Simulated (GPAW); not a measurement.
A computed Ti K-edge spectrum of one site in a crystal of Ag and Ti, with its zero at a photon energy of about 4960.5 eV (raw 4983.3 eV, less 22.8 eV of added terms; uncertain by a few eV). Method: GPAW, PBE, excited-electron core hole (neutral cell) in a small cell, dipole transitions, broadening that rises with energy.

Energy from the lowest empty level; intensity scaled to a mean of 1 over the first 20 eV:

```tsv
E (eV)	intensity
-2.0	0.00
-1.5	0.00
-1.0	0.01
-0.5	0.13
0.0	0.50
0.5	0.63
1.0	0.47
1.5	0.51
2.0	0.58
2.5	0.61
3.0	0.59
3.5	0.65
4.0	0.74
4.5	0.59
5.0	0.54
5.5	0.51
6.0	0.48
6.5	0.58
7.0	0.70
7.5	0.78
8.0	0.86
8.5	1.00
9.0	1.12
9.5	1.20
10.0	1.26
10.5	1.35
11.0	1.43
11.5	1.49
12.0	1.55
12.5	1.56
13.0	1.51
13.5	1.42
14.0	1.31
14.5	1.18
15.0	1.08
15.5	1.01
16.0	0.99
16.5	1.05
17.0	1.16
17.5	1.29
18.0	1.38
18.5	1.41
19.0	1.34
19.5	1.22
20.0	1.08
20.5	0.96
21.0	0.90
21.5	0.88
22.0	0.88
22.5	0.89
23.0	0.88
23.5	0.86
24.0	0.83
24.5	0.80
25.0	0.78
25.5	0.76
26.0	0.76
26.5	0.75
27.0	0.75
27.5	0.75
28.0	0.75
28.5	0.75
29.0	0.75
29.5	0.76
30.0	0.77
30.5	0.80
31.0	0.83
31.5	0.87
32.0	0.91
```

**Question.** Which coordination does this site have?

A K edge sees empty p states. The weak features of the first eV are p character mixed into the empty d bands; the main 4p edge lies above them. It is atom 2 of TiAg (P4/mmm), with 8 Ag at 2.89 Å and 4 Ti at 2.90 Å (cuboctahedral, site symmetry 4/mmm). Its main maxima below 30 eV lie at 0.4 eV (0.65), 3.9 eV (0.74), 12.3 eV (1.56) and 18.4 eV (1.41), with a pre-edge feature at 3.9 eV. A near-edge spectrum doesn't fix the structure by itself; it is matched against candidates. Quadrupole 1s→3d transitions, which feed the pre-edge, are not in the dipole spectrum. The holes are only 5.8 Å apart, so the shape is probably not converged with cell size; no larger cell was run here. The mesh is coarse (0.26 Å⁻¹ between points), so small maxima may be mesh ripples. Lifetime broadening is put in by hand, and intensities beyond about 20 eV depend on it and on the partial waves. The structure is a published determination, not relaxed.

Wall times of the underlying runs (GPAW, PBE, TiAg, cutoff 430 eV), all on 2 MPI ranks of Arm Neoverse V1, shared host:

| run | atoms | k-mesh | spectrum's k-mesh | empty bands | core hole | wall time |
| --- | --- | --- | --- | --- | --- | --- |
| SCF | 2 | 9×9×6 | – | – | – | 12 s |
| core-level spectrum | 8 | 6×6×6 | 6×6×6 | 105 | XCH | 13 min |

[Banner, clock and machine lines of the logs are left out without a mark of their own.]

[Logs are printed without paths, hosts, clocks, repeated set-up lines and the standing remarks that a program may print on its own settings, such as how far it seeks lower states.]

[Hosts, paths, dates, database ids (printed as entryN), source tags and the programs' standing remarks are cut or masked in the printed files.]

[Lists of maxima count a maximum above −3 eV only where it reaches 4 % of the highest in the window and stands out from its surroundings by 2 % of it (1.5 % where it reaches 55 %); shoulders and weaker maxima are passed over, and of the rest the first, up to two pre-edge ones and the few strongest are named.]
